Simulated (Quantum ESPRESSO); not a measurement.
# LaS (Fm-3m): converging a phonon run, part 3 of 3

Aim: how the phonons of LaS (Fm-3m) move with one setting, and at what cost.

Quantum ESPRESSO 7.5; DFT LDA, scalar-relativistic, plane waves, GBRV ultrasoft pseudopotentials.

So far. Step 5 (Zone-centre response): The acoustic modes at Γ come out as far as 4.5 cm⁻¹ from zero, where they should vanish, a small numerical error. Step 6 (Zone-centre analysis): The rule moves no optical mode by more than 0.2 cm⁻¹. The relaxed cell has a = 5.769 Å (conventional setting).

## Step 13: Ground state, k mesh 6×6×6

Input file scf.in:

```
&CONTROL
  calculation = 'scf'
  prefix      = 'x'
  outdir      = './tmp'
  pseudo_dir  = './pseudo'
  tprnfor     = .true.
  tstress     = .true.
/
&SYSTEM
  ibrav       = 0
  nat         = 2
  ntyp        = 2
  ecutwfc     = 40.0
  ecutrho     = 240.0
  occupations = 'smearing'
  smearing    = 'mv'
  degauss     = 0.02
/
&ELECTRONS
  conv_thr         = 1.0d-12
  mixing_beta      = 0.7
  electron_maxstep = 100
/
ATOMIC_SPECIES
 La    138.9055  La.upf
 S      32.0600  S.upf
CELL_PARAMETERS angstrom
    -2.884408445    0.000000000    2.884408445
     0.000000000    2.884408445    2.884408445
    -2.884408445    2.884408445    0.000000000
ATOMIC_POSITIONS crystal
 La     0.000000000   0.000000000   0.000000000
 S      0.500000000   0.500000000   0.500000000
K_POINTS automatic
 6 6 6 0 0 0
```

Command:

```sh
$ OMP_NUM_THREADS=1 mpirun -n 4 pw.x -nk 4 -in scf.in > scf.out
```

What it wrote:

```text
[banners, grids, parts of the stress and lines that vanish by symmetry left out]
[banner, memory and clock lines left out]
Program PWSCF v.7.5

[...]
kinetic-energy cutoff     =      40.0000  Ry
     charge density cutoff     =     240.0000  Ry
     scf convergence threshold =      1.0E-12
[...]
Exchange-correlation=  SLA  PZ   NOGX NOGC
                           (   1   1   0   0   0   0   0)
[...]
48 Sym. Ops., with inversion, found
[...]
number of k points=    16  Marzari-Vanderbilt smearing, width (Ry)=  0.0200
[...]
c_bands:  1 eigenvalues not converged
[...]
End of self-consistent calculation
[...]
the Fermi energy is    12.2768 ev
!    total energy              =    -126.63905148 Ry
[...]
convergence has been achieved in  30 iterations
[...]
atom    1 type  1   force =     0.00000000    0.00000000    0.00000000
     atom    2 type  2   force =     0.00000000    0.00000000    0.00000000
     Total force =     0.000000     Total SCF correction =     0.000000
[...]
total   stress  (Ry/bohr**3)                   (kbar)     P=       -1.08
[...]
XML data file, charge density, pseudopotentials, collected wavefunctions
```

Run time: 10 s. Hardware: 4 MPI ranks of AMD EPYC 7B13 (Zen 3), shared host.

## Step 14: Zone-centre response, k mesh 6×6×6

It starts from a fresh copy of the ground state of step 13.

Input file ph.in:

```
phonons
&INPUTPH
  prefix       = 'x'
  outdir       = './tmp'
  fildyn       = 's.dyn'
  tr2_ph       = 1.0d-18
  alpha_mix(1) = 0.4
  nmix_ph      = 8
/
0.000000000000 0.000000000000 0.000000000000
```

Command:

```sh
$ OMP_NUM_THREADS=1 mpirun -n 4 ph.x -nk 4 -in ph.in > ph.out
```

What it wrote:

```text
[banners, grids, parts of the stress and lines that vanish by symmetry left out]
[banner, memory and clock lines left out]
Program PHONON v.7.5

[...]
Exchange-correlation= PZ
                           (   1   1   0   0   0   0   0)
[...]
kinetic-energy cut-off    =      40.0000  Ry
     charge density cut-off    =     240.0000  Ry
     convergence threshold     =      1.0E-18
[...]
Exchange-correlation= PZ
                           (   1   1   0   0   0   0   0)
[...]
q = (   0.0000000   0.0000000   0.0000000 )
     49 Sym.Ops. (with q -> -q+G )
     G cutoff =  361.2374  (  20179 G-vectors)     FFT grid: ( 40, 40, 40)
     G cutoff =  240.8250  (  11017 G-vectors)  smooth grid: ( 32, 32, 32)
     number of k points=    16  Marzari-Vanderbilt smearing, width (Ry)=  0.0200
[...]
Mode symmetry, O_h (m-3m)  point group:
[...]
Representation #   1 modes #   1   2   3
[...]
End of self-consistent calculation
     Convergence has been achieved
     Representation #   2 modes #   4   5   6
[...]
End of self-consistent calculation
     Convergence has been achieved
[...]
q = (    0.000000000   0.000000000   0.000000000 )
[...]
freq (    1) =      -0.137447 [THz] =      -4.584733 [cm-1]
     freq (    2) =      -0.137447 [THz] =      -4.584733 [cm-1]
     freq (    3) =      -0.137447 [THz] =      -4.584733 [cm-1]
     freq (    4) =       8.315028 [THz] =     277.359486 [cm-1]
     freq (    5) =       8.315028 [THz] =     277.359486 [cm-1]
     freq (    6) =       8.315028 [THz] =     277.359486 [cm-1]
[...]
Mode symmetry, O_h (m-3m)  point group:
     freq (   1-   3) =         -4.6  [cm-1]   --> T_1u G_15  G_4- I
     freq (   4-   6) =        277.4  [cm-1]   --> T_1u G_15  G_4- I
```

Wall time 35 s (4 MPI ranks); 2.3 min of CPU time.

## Step 15: Self-consistent run for the response, k mesh 8×8×8

Changes to scf.in since step 13:

```diff
@@ -34,2 +34,2 @@
 K_POINTS automatic
- 6 6 6 0 0 0
+ 8 8 8 0 0 0
```

Command:

```sh
$ OMP_NUM_THREADS=1 mpirun -n 4 pw.x -nk 4 -in scf.in > scf.out
```

What it wrote:

```text
[banners, grids, parts of the stress and lines that vanish by symmetry left out]
[banner, memory and clock lines left out]
Program PWSCF v.7.5

[...]
kinetic-energy cutoff     =      40.0000  Ry
     charge density cutoff     =     240.0000  Ry
     scf convergence threshold =      1.0E-12
[...]
Exchange-correlation=  SLA  PZ   NOGX NOGC
                           (   1   1   0   0   0   0   0)
[...]
48 Sym. Ops., with inversion, found
[...]
number of k points=    29  Marzari-Vanderbilt smearing, width (Ry)=  0.0200
[...]
c_bands:  1 eigenvalues not converged
     c_bands:  2 eigenvalues not converged
[...]
c_bands:  1 eigenvalues not converged
[...]
End of self-consistent calculation
[...]
the Fermi energy is    12.1665 ev
!    total energy              =    -126.63664582 Ry
[...]
convergence has been achieved in  24 iterations
[...]
atom    1 type  1   force =    -0.00000000   -0.00000000   -0.00000000
     atom    2 type  2   force =    -0.00000000   -0.00000000    0.00000000
     Total force =     0.000000     Total SCF correction =     0.000000
[...]
total   stress  (Ry/bohr**3)                   (kbar)     P=        0.31
[...]
XML data file, charge density, pseudopotentials, collected wavefunctions
```

Elapsed: 12 s, on 4 MPI ranks; 47 s of CPU time.

## Step 16: Linear response at Γ, k mesh 8×8×8

It starts from a fresh copy of the ground state of step 15.

ph.in is that of step 14.

Command:

```sh
$ OMP_NUM_THREADS=1 mpirun -n 4 ph.x -nk 4 -in ph.in > ph.out
```

What it wrote:

```text
[banners, grids, parts of the stress and lines that vanish by symmetry left out]
[banner, memory and clock lines left out]
Program PHONON v.7.5

[...]
Exchange-correlation= PZ
                           (   1   1   0   0   0   0   0)
[...]
kinetic-energy cut-off    =      40.0000  Ry
     charge density cut-off    =     240.0000  Ry
     convergence threshold     =      1.0E-18
[...]
Exchange-correlation= PZ
                           (   1   1   0   0   0   0   0)
[...]
q = (   0.0000000   0.0000000   0.0000000 )
     49 Sym.Ops. (with q -> -q+G )
     G cutoff =  361.2374  (  20179 G-vectors)     FFT grid: ( 40, 40, 40)
     G cutoff =  240.8250  (  11017 G-vectors)  smooth grid: ( 32, 32, 32)
     number of k points=    29  Marzari-Vanderbilt smearing, width (Ry)=  0.0200
[...]
Mode symmetry, O_h (m-3m)  point group:
[...]
Representation #   1 modes #   1   2   3
[...]
End of self-consistent calculation
     Convergence has been achieved
     Representation #   2 modes #   4   5   6
[...]
End of self-consistent calculation
     Convergence has been achieved
[...]
q = (    0.000000000   0.000000000   0.000000000 )
[...]
freq (    1) =      -0.137538 [THz] =      -4.587782 [cm-1]
     freq (    2) =      -0.137538 [THz] =      -4.587782 [cm-1]
     freq (    3) =      -0.137538 [THz] =      -4.587782 [cm-1]
     freq (    4) =       8.287860 [THz] =     276.453261 [cm-1]
     freq (    5) =       8.287860 [THz] =     276.453261 [cm-1]
     freq (    6) =       8.287860 [THz] =     276.453261 [cm-1]
[...]
Mode symmetry, O_h (m-3m)  point group:
     freq (   1-   3) =         -4.6  [cm-1]   --> T_1u G_15  G_4- I
     freq (   4-   6) =        276.5  [cm-1]   --> T_1u G_15  G_4- I
```

It took 47 s on 4 MPI ranks; 3.1 min of CPU time.

## Step 17: Zone-centre response, k mesh 12×12×12

It starts from a fresh copy of the ground state of step 4.

ph.in is that of step 16.

What it wrote:

```text
[banners, grids, parts of the stress and lines that vanish by symmetry left out]
[banner, memory and clock lines left out]
Program PHONON v.7.5

[...]
Exchange-correlation= PZ
                           (   1   1   0   0   0   0   0)
[...]
kinetic-energy cut-off    =      40.0000  Ry
     charge density cut-off    =     240.0000  Ry
     convergence threshold     =      1.0E-18
[...]
Exchange-correlation= PZ
                           (   1   1   0   0   0   0   0)
[...]
q = (   0.0000000   0.0000000   0.0000000 )
     49 Sym.Ops. (with q -> -q+G )
     G cutoff =  361.2374  (  20179 G-vectors)     FFT grid: ( 40, 40, 40)
     G cutoff =  240.8250  (  11017 G-vectors)  smooth grid: ( 32, 32, 32)
     number of k points=    72  Marzari-Vanderbilt smearing, width (Ry)=  0.0200
[...]
Mode symmetry, O_h (m-3m)  point group:
[...]
Representation #   1 modes #   1   2   3
[...]
End of self-consistent calculation
     Convergence has been achieved
     Representation #   2 modes #   4   5   6
[...]
End of self-consistent calculation
     Convergence has been achieved
[...]
q = (    0.000000000   0.000000000   0.000000000 )
[...]
freq (    1) =      -0.136143 [THz] =      -4.541249 [cm-1]
     freq (    2) =      -0.136143 [THz] =      -4.541249 [cm-1]
     freq (    3) =      -0.136143 [THz] =      -4.541249 [cm-1]
     freq (    4) =       8.268046 [THz] =     275.792328 [cm-1]
     freq (    5) =       8.268046 [THz] =     275.792328 [cm-1]
     freq (    6) =       8.268046 [THz] =     275.792328 [cm-1]
[...]
Mode symmetry, O_h (m-3m)  point group:
     freq (   1-   3) =         -4.5  [cm-1]   --> T_1u G_15  G_4- I
     freq (   4-   6) =        275.8  [cm-1]   --> T_1u G_15  G_4- I
```

Wall time 83 s (4 MPI ranks); 5.5 min of CPU time.

The highest optical mode lies at 275.8 cm⁻¹, -0.7 from the run before.

## Step 18: Ground state, k mesh 16×16×16

Changes to scf.in since step 15:

```diff
@@ -34,2 +34,2 @@
 K_POINTS automatic
- 8 8 8 0 0 0
+ 16 16 16 0 0 0
```

Command:

```sh
$ OMP_NUM_THREADS=1 mpirun -n 4 pw.x -nk 4 -in scf.in > scf.out
```

What it wrote:

```text
[banners, grids, parts of the stress and lines that vanish by symmetry left out]
[banner, memory and clock lines left out]
Program PWSCF v.7.5

[...]
kinetic-energy cutoff     =      40.0000  Ry
     charge density cutoff     =     240.0000  Ry
     scf convergence threshold =      1.0E-12
[...]
Exchange-correlation=  SLA  PZ   NOGX NOGC
                           (   1   1   0   0   0   0   0)
[...]
48 Sym. Ops., with inversion, found
[...]
number of k points=   145  Marzari-Vanderbilt smearing, width (Ry)=  0.0200
[...]
c_bands:  1 eigenvalues not converged
     c_bands:  1 eigenvalues not converged
     c_bands:  1 eigenvalues not converged
     c_bands:  2 eigenvalues not converged
[...]
c_bands:  1 eigenvalues not converged
     c_bands:  1 eigenvalues not converged
[...]
End of self-consistent calculation
[...]
the Fermi energy is    12.2002 ev
!    total energy              =    -126.63685711 Ry
[...]
convergence has been achieved in  20 iterations
[...]
atom    1 type  1   force =     0.00000000    0.00000000    0.00000000
     atom    2 type  2   force =    -0.00000000   -0.00000000   -0.00000000
     Total force =     0.000000     Total SCF correction =     0.000000
[...]
total   stress  (Ry/bohr**3)                   (kbar)     P=        0.15
[...]
XML data file, charge density, pseudopotentials, collected wavefunctions
```

The job ended after 26 s (4 MPI ranks).

## Step 19: Linear response at Γ, k mesh 16×16×16

It starts from a fresh copy of the ground state of step 18.

ph.in is that of step 17.

Command:

```sh
$ OMP_NUM_THREADS=1 mpirun -n 4 ph.x -nk 4 -in ph.in > ph.out
```

What it wrote:

```text
[banners, grids, parts of the stress and lines that vanish by symmetry left out]
[banner, memory and clock lines left out]
Program PHONON v.7.5

[...]
Exchange-correlation= PZ
                           (   1   1   0   0   0   0   0)
[...]
kinetic-energy cut-off    =      40.0000  Ry
     charge density cut-off    =     240.0000  Ry
     convergence threshold     =      1.0E-18
[...]
Exchange-correlation= PZ
                           (   1   1   0   0   0   0   0)
[...]
q = (   0.0000000   0.0000000   0.0000000 )
     49 Sym.Ops. (with q -> -q+G )
     G cutoff =  361.2374  (  20179 G-vectors)     FFT grid: ( 40, 40, 40)
     G cutoff =  240.8250  (  11017 G-vectors)  smooth grid: ( 32, 32, 32)
     number of k points=   145  Marzari-Vanderbilt smearing, width (Ry)=  0.0200
[...]
Mode symmetry, O_h (m-3m)  point group:
[...]
Representation #   1 modes #   1   2   3
[...]
End of self-consistent calculation
     Convergence has been achieved
     Representation #   2 modes #   4   5   6
[...]
End of self-consistent calculation
     Convergence has been achieved
[...]
q = (    0.000000000   0.000000000   0.000000000 )
[...]
freq (    1) =      -0.137149 [THz] =      -4.574796 [cm-1]
     freq (    2) =      -0.137149 [THz] =      -4.574796 [cm-1]
     freq (    3) =      -0.137149 [THz] =      -4.574796 [cm-1]
     freq (    4) =       8.263976 [THz] =     275.656577 [cm-1]
     freq (    5) =       8.263976 [THz] =     275.656577 [cm-1]
     freq (    6) =       8.263976 [THz] =     275.656577 [cm-1]
[...]
Mode symmetry, O_h (m-3m)  point group:
     freq (   1-   3) =         -4.6  [cm-1]   --> T_1u G_15  G_4- I
     freq (   4-   6) =        275.7  [cm-1]   --> T_1u G_15  G_4- I
```

The job ended after 2.4 min (4 MPI ranks).

The highest optical mode lies at 275.7 cm⁻¹, -0.1 from the run before.

## Step 20: The series together: k divisions

No sum rule. Series, by row:

```
k divisions (longest)  mode 1 (cm⁻¹)  mode 2 (cm⁻¹)  mode 3 (cm⁻¹)  mode 4 (cm⁻¹)  mode 5 (cm⁻¹)  mode 6 (cm⁻¹)  pressure (GPa)  CPU time (s)
                    2          -4.99          -4.99          -4.99          292.8          292.8          292.8           -0.48          83.4
                    3          -4.53          -4.53          -4.53          294.1          294.1          294.1            0.92         126.5
                    4          -4.63          -4.63          -4.63          273.4          273.4          273.4            0.09         135.1
                    6          -4.58          -4.58          -4.58          277.4          277.4          277.4           -0.11         180.2
                    8          -4.59          -4.59          -4.59          276.4          276.4          276.4            0.03         235.4
                   12          -4.54          -4.54          -4.54          275.8          275.8          275.8               0         394.4
                   16          -4.57          -4.57          -4.57          275.7          275.7          275.7            0.01         679.4
```

Shifts of the modes along the series. Table of frequency less that of the tightest run, optical mode 1 by k divisions:

```
k divisions  frequency less that of the tightest run, optical mode 1 (cm⁻¹)
       2.00                                                            17.1
       3.00                                                            18.5
       4.00                                                           -2.21
       6.00                                                             1.7
       8.00                                                            0.79
      12.00                                                            0.13
      16.00                                                               0
```

The optical modes lie up to 18.5 cm⁻¹ from the reference run of the series, and 0.13 cm⁻¹ in the run next to it. These are the frequencies of ph.x before the sum rule.

## Step 21: What came out

| Item | Value |
| --- | --- |
| space group after relaxation | Fm-3m |
| volume per atom | 24.0 Å³ |
| highest optical zone-centre mode (no LO-TO term) | 275.9 cm⁻¹ |
| imaginary optical modes at the zone centre (no q mesh in this session) | none |
| shift between the two tightest values of k divisions | 0.13 cm⁻¹ |

The step to the tightest k divisions moves no mode (acoustic ones at Γ apart) by more than 0.15 cm⁻¹, and from k divisions 8 on these modes hold within 1 cm⁻¹ of the tightest run. Over the series in k divisions the highest listed mode runs from 273.4 to 294.1 cm⁻¹ and the CPU time spans a factor of 8.1. At the LDA level the optical modes of LaS (Fm-3m) at the zone centre lie at 276 cm⁻¹. These are harmonic frequencies at zero temperature: anharmonic shifts and linewidths and thermal expansion are left out. Spin-orbit coupling is left out, which can matter for the heavy elements here. In a metal the frequencies hang on the k mesh and the smearing, most of all near Kohn anomalies. The runs are without spin polarisation, although the cell has an odd electron count or an open d or f shell, so a magnetic state was not tested.

[Host names and launcher messages were left out of these logs when they were recorded.]

[Logs are printed without paths, hosts, clocks, repeated set-up lines and the standing remarks that a program may print on its own settings, such as how far it seeks lower states.]

[Hosts, paths, dates, database ids (printed as entryN), source tags and the programs' standing remarks are cut or masked in the printed files.]
